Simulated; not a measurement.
Related calculations, starting from SrTiO3 (Tausonite).

It takes space group Pm-3m (No. 221, cubic). Conventional cell: a = 3.905 Å, b = 3.905 Å, c = 3.905 Å, α = 90.00°, β = 90.00°, γ = 90.00°. Sr has 12 O at 2.76 Å nearest. Ti has 6 O at 1.95 Å nearest. Nearest to O lie 2 Ti at 1.95 Å and 4 Sr at 2.76 Å. Farther neighbours and most contacts between anions are not listed.

```xyz
5
Lattice="3.9053 0.0000 0.0000 0.0000 3.9053 0.0000 0.0000 0.0000 3.9053" Properties=species:S:1:pos:R:3 pbc="T T T"
Sr    1.9526    1.9526    1.9526
Ti    0.0000    0.0000    0.0000
O     1.9526    0.0000    0.0000
O     0.0000    1.9526    0.0000
O     0.0000    0.0000    1.9526
```

The cell and positions come from the Crystallography Open Database and are kept as given unless a step says otherwise.

Gaps on one mesh (4×4×4 mesh, 248 empty bands, screening to 150 eV, PAW set soft_1 files) as the start is changed. Program: an electronic-structure code.

```tsv
run	U (eV)	start gap (eV)	G0W0 gap (eV)
PBE	0	1.872	3.404
PBE+U(Ti-d,3)	3	2.223	3.244
PBE+U(Ti-d,10)	10	3.455	2.886
```

Question: Fit the last column against U by a straight line and predict the withheld run, PBE+U(Ti-d,6) (U = 6). How good is the prediction?

Least squares: the means are x = 4.333 and y = 3.178 eV; Σ(x − x̄)(y − ȳ) = -2.724 and Σ(x − x̄)² = 52.67, so the slope is -0.05172.

G0W0: 3.402 −0.0517 x eV, with an r.m.s. residual of 0.002 eV. It predicts 3.092 eV; the run gave 3.080 eV, a miss of −0.012 eV, 2 % of the range of the series. The prediction is good.

The slopes are 0.161 (start) and -0.052 (G0W0) eV per unit.

Limits: not at the basis limit; no spin-orbit coupling; coarse k mesh.

Measured cost of this study's runs, whether or not they are used above (G0W0, SrTiO3, 5 atoms, k-mesh 4×4×4, cutoff 420 eV, 248 empty bands, screening cutoff 150 eV, contour deformation), all on 1 × NVIDIA H100 80GB HBM3 (shared by up to 6 runs) with 3 threads of AMD EPYC 7R13 (Zen 3), shared host:

| level | runs | wall time |
| --- | --- | --- |
| PBE | 1 | 12 s |
| PBE+U | 3 | 8.5 to 17 s each |

[Paths, hosts, dates, memory and timing lines, banners, echoed tables and standing remarks are left out of the program output.]

[Logs are printed without paths, hosts, clocks, repeated set-up lines and the standing remarks that a program may print on its own settings, such as how far it seeks lower states.]

[Runs of the session that timed out or met a known fault of the program may be left out.]

[Cells called generated may have been cut or substituted from an entry of the Crystallography Open Database or the Materials Project.]

[Hosts, paths, dates, database ids (printed as entryN), source tags and the programs' standing remarks are cut or masked in the printed files.]
